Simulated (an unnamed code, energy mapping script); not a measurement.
# EuO: exchange couplings from total energies, part 3 of 3

How strongly do the moments of EuO couple under PBEsol+U (6 eV)? The plan is to run several orders and fit a Heisenberg model.

PBEsol with U = 6 eV on Eu f, ortho-atomic projectors; plane waves, U on orthogonalised atomic orbitals unless named otherwise, collinear spin, no spin–orbit coupling.

So far. Step 11 (Run 10 (uncompensated ++−; cell E, 6 atoms)): The run ends ferrimagnetic, 15.54 meV a magnetic atom above the parallel order of its cell. Step 12 (Order 11: parallel, cell F of 8 atoms): The run ends ferromagnetic. For each magnetic atom its energy differs from the parallel run of the first cell by 0.24 meV, an error that one common reference would have brought in.

### 13. Order 12: compensated +−+−, cell F of 8 atoms

This order reverses 4 of the 12 neighbours at 3.64 Å, 2 of the 6 neighbours at 5.14 Å and 16 of the 24 neighbours at 6.30 Å, counted for an average magnetic atom.

Contents of input.yaml:

```yaml
crystal:
  lattice:
    - [0.0, 2.57195, 2.57195]
    - [0.0, 2.57195, -2.57195]
    - [-10.2878, 0.0, 0.0]
  atoms:
    - { symbol: Eu, position: [0.0, 0.0, 0.0], spin: 7.0 }
    - { symbol: Eu, position: [0.0, 0.0, 0.5], spin: -7.0 }
    - { symbol: Eu, position: [0.5, 0.5, 0.25], spin: 7.0 }
    - { symbol: Eu, position: [0.5, 0.5, 0.75], spin: -7.0 }
    - { symbol: O, position: [0.0, 0.0, 0.75] }
    - { symbol: O, position: [0.0, 0.0, 0.25] }
    - { symbol: O, position: [0.5, 0.5, 0.0] }
    - { symbol: O, position: [0.5, 0.5, 0.5] }
magnetization:
  spin_polarized: true
kpoints:
  mp_grid: { grid: [8, 8, 3] }
hamiltonian:
  xc: pbesol
  hubbard:
    sites:
      - { species: Eu, l: f, u_eff: 6.0 }
      - { site: 0, l: f, u_eff: 6.0, starting_ns: [{ spin: up, occupation_matrix: eu1_major }, { spin: down, occupation_matrix: eu1_minor }] }
      - { site: 1, l: f, u_eff: 6.0, starting_ns: [{ spin: up, occupation_matrix: eu1_minor }, { spin: down, occupation_matrix: eu1_major }] }
      - { site: 2, l: f, u_eff: 6.0, starting_ns: [{ spin: up, occupation_matrix: eu1_major }, { spin: down, occupation_matrix: eu1_minor }] }
      - { site: 3, l: f, u_eff: 6.0, starting_ns: [{ spin: up, occupation_matrix: eu1_minor }, { spin: down, occupation_matrix: eu1_major }] }
    projectors: ortho-atomic
    occupation_matrices:
      eu1_major:
        matrix:
          - [0.987, 0.0, 0.0, 0.0, 0.0, 0.0, 0.0]
          - [0.0, 0.991, 0.0, 0.0, 0.0, 0.003, 0.0]
          - [0.0, 0.0, 0.991, 0.0, 0.0, 0.0, -0.003]
          - [0.0, 0.0, 0.0, 0.993, 0.0, 0.0, 0.0]
          - [0.0, 0.0, 0.0, 0.0, 0.986, 0.0, 0.0]
          - [0.0, 0.003, 0.0, 0.0, 0.0, 0.989, 0.0]
          - [0.0, 0.0, -0.003, 0.0, 0.0, 0.0, 0.989]
      eu1_minor:
        matrix:
          - [0.005, 0.0, 0.0, 0.0, 0.0, 0.0, 0.0]
          - [0.0, 0.003, 0.0, 0.0, 0.0, -0.001, 0.0]
          - [0.0, 0.0, 0.003, 0.0, 0.0, 0.0, 0.001]
          - [0.0, 0.0, 0.0, 0.002, 0.0, 0.0, 0.0]
          - [0.0, 0.0, 0.0, 0.0, 0.001, 0.0, 0.0]
          - [0.0, -0.001, 0.0, 0.0, 0.0, 0.004, 0.0]
          - [0.0, 0.0, 0.001, 0.0, 0.0, 0.0, 0.004]
scf:
  occupations: { method: fermi_dirac, width: 0.05 }
output:
  eigenvalues: true
```

Command:

```
$ dft run input.yaml --threads 8 --pin off --max-ram 61440MiB --backend cuda --events-out ev --progress --plain --runs-dir out --max-vram 78GiB
```

Numbers of over 12 decimals in the logs are rounded to 6 here.

The program printed:

```text
[...]
Crystal: 8 atoms, lattice volume = 136.106 Å³
Basis set: ecut = 420 eV, 2595 PW (Γ)
Bands: 72, of which v1, the nominal top of the filled ones, is band 46 counted from 1 (45 counted from 0)
Symmetry: 8 space group operations
k-points: 42 of 192
[...]
Starting moments: Σ|m| = 28 μB on 4 of 8 sites
[...]
--- Band table (eV; the first three rows and the last of 84) ---
  k-point 0 ↑: bands = [... 42 lower, 12.4248, 12.4248, 12.5286, 12.5286, 13.0176, 13.9534, 14.2746, 14.4886, ... 11 higher]
  k-point 1 ↑: bands = [... 42 lower, 12.4257, 12.4257, 12.5209, 12.5209, 13.1013, 13.8401, 14.3545, 15.0569, ... 12 higher]
  k-point 2 ↑: bands = [... 42 lower, 12.2925, 12.3114, 12.3240, 12.3931, 13.6017, 14.4733, 14.6976, 14.8701, ... 12 higher]
  k-point 41 ↓: bands = [... 42 lower, 12.0308, 12.0308, 12.1583, 12.1583, 13.5141, 13.5141, 14.7750, 14.7750, ... 11 higher]
Occupation matrices written to <dir>
[key lines of the parts left out:]
SCF converged after 15 iterations
```

Elapsed: 3.9 s, on 1 × NVIDIA GB200 with 8 threads of Arm Neoverse V2, shared host; peak memory 1.3 GiB.

The run ends antiferromagnetic, 13.83 meV a magnetic atom above the parallel order of its cell.

### 14. Mapping onto a Heisenberg model

Each energy difference is a sum of couplings weighted by the pairs that the order reverses. A few near shells are fitted to the differences by least squares. Energies are those extrapolated to zero occupation width, not the free energies F.

The orders side by side; each is measured from the parallel order in the same cell and on the same mesh:

| order | atoms | energy (meV a magnetic atom) | moments (μB) | moments kept as typed | opposed neighbours at 3.64, 5.14, 6.30 Å |
| --- | --- | --- | --- | --- | --- |
| parallel in cell A | 4 | 0.00 | 6.76 | yes | 0, 0, 0 |
| compensated +− in cell A | 4 | 22.63 | 6.75 | yes | 6, 6, 12 |
| parallel in cell B | 4 | 0.00 | 6.76 | yes | 0, 0, 0 |
| compensated +− in cell B | 4 | 23.73 | 6.74 | yes | 8, 0, 16 |
| parallel in cell C | 6 | 0.00 | 6.76 | yes | 0, 0, 0 |
| uncompensated ++− in cell C | 6 | 17.06 | 6.74 to 6.75 | yes | 5.33, 1.33, 16 |
| parallel in cell D | 6 | 0.00 | 6.76 | yes | 0, 0, 0 |
| uncompensated ++− in cell D | 6 | 22.06 | 6.74 to 6.75 | yes | 6.67, 2.67, 8 |
| parallel in cell E | 6 | 0.00 | 6.76 | yes | 0, 0, 0 |
| uncompensated ++− in cell E | 6 | 15.54 | 6.75 | yes | 4, 4, 12 |
| parallel in cell F | 8 | 0.00 | 6.76 | yes | 0, 0, 0 |
| compensated +−+− in cell F | 8 | 13.83 | 6.75 | yes | 4, 2, 16 |

The Heisenberg fit (each pair counts twice, positive J is ferromagnetic):

| pair | distance (Å) | neighbours | J (meV) |
| --- | --- | --- | --- |
| Eu–Eu | 3.64 | 12 | 1.46 |
| Eu–Eu | 5.14 | 6 | 0.414 |
| Eu–Eu | 6.30 | 24 | 0.00834 |
| Eu–Eu | 7.28 | 12 | 0.0155 |

Adding the shell at 8.13 Å gives 1.4, 0.40, 0.0054, 0.019 and 0.014 meV and a mean-field temperature of 158 K.

In mean field these couplings order at 158 K, at q = 0 (the pattern repeats with the chemical cell).

### 15. Finite temperature

Mean field ignores fluctuations and overstates the ordering temperature, so the model is also sampled. The heat capacity peaks where order sets in.

Classical unit spins with these couplings on 8×8×8 copies of a cell that holds the lowest order (512 spins), heat-bath sweeps, cooled from random directions, 400 sweeps to settle and 1200 measured at each temperature.

| T (K) | order along the lowest pattern | net moment | heat capacity (k_B a spin) |
| --- | --- | --- | --- |
| 19.0 | 0.95 | 0.95 | 1.00 |
| 32.4 | 0.91 | 0.91 | 1.09 |
| 52.6 | 0.85 | 0.85 | 1.24 |
| 66.1 | 0.80 | 0.80 | 1.20 |
| 79.6 | 0.75 | 0.75 | 1.28 |
| 99.8 | 0.65 | 0.65 | 1.50 |
| 113 | 0.55 | 0.55 | 2.03 |
| 120 | 0.48 | 0.48 | 2.20 |
| 127 | 0.40 | 0.40 | 2.07 |
| 140 | 0.22 | 0.22 | 1.08 |
| 160 | 0.12 | 0.12 | 0.37 |
| 174 | 0.10 | 0.10 | 0.24 |

The smoothed heat capacity peaks at 122 K.

### 16. Summary of results

```json
{
  "lowest order tried": "parallel",
  "largest fitted value, Eu–Eu at 3.64 Å": "1.46 meV",
  "ordering temperature, mean field": "158 K",
  "heat-capacity peak, Monte Carlo": "122 K"
}
```

What this shows: Of the orders tried, EuO prefers parallel moments under PBEsol+U (6 eV), and the heat capacity of the fitted model peaks near 122 K (Monte Carlo, classical spins). The largest fitted coupling is the Eu–Eu pair at 3.64 Å, ferromagnetic at 1.5 meV, across a ligand at about 90°. The orders also reverse pairs at 8.13 Å, which are not fitted, so the fitted values hold their part too. With 6 differences for 4 couplings the fit misses by 0.20 meV at most, a small part of the spread. In the fitted orders moments change by up to 0.24 % against the parallel run of the same cell, so their size stays put. Monte Carlo puts the peak at 0.77 of the mean-field temperature, since mean field leaves out fluctuations. In tests on simple cubic and body-centred models such peaks lay 5 to 6 % under the bulk value. The parallel order holds 7 μB a magnetic atom, spin 3.5; the common factor (S+1)/S would raise the classical 122 K to 156 K, a correction that often overshoots. The classical value and the one scaled by (S+1)/S differ by a factor of 1.3, so closeness of either to the measured temperature is partly a matter of convention.

Computed beside measured:

```
                             quantity  measured  PBEsol+U (6 eV), Monte Carlo  PBEsol+U (6 eV), Monte Carlo × (S+1)/S
ordering temperature (spin model) (K)        69                 122 (+76.1 %)                          156 (+126.4 %)
```

Measured values from arxiv:1103.0980 (2011).

How well it matches: The ordering temperature is off by +76.1 % at PBEsol+U (6 eV), Monte Carlo: a clear miss. No cell relaxation is part of this session.

[Logs and program files are shortened in this print: banners, set-up blocks, solver, clock and traceback lines can be left out without a mark of their own.]

[Logs are printed without paths, hosts, clocks, repeated set-up lines and the standing remarks that a program may print on its own settings, such as how far it seeks lower states.]

[Hosts, paths, dates, database ids (printed as entryN), source tags and the programs' standing remarks are cut or masked in the printed files.]

[Where a cell is said to come from a database of computed structures, the database is the Materials Project.]
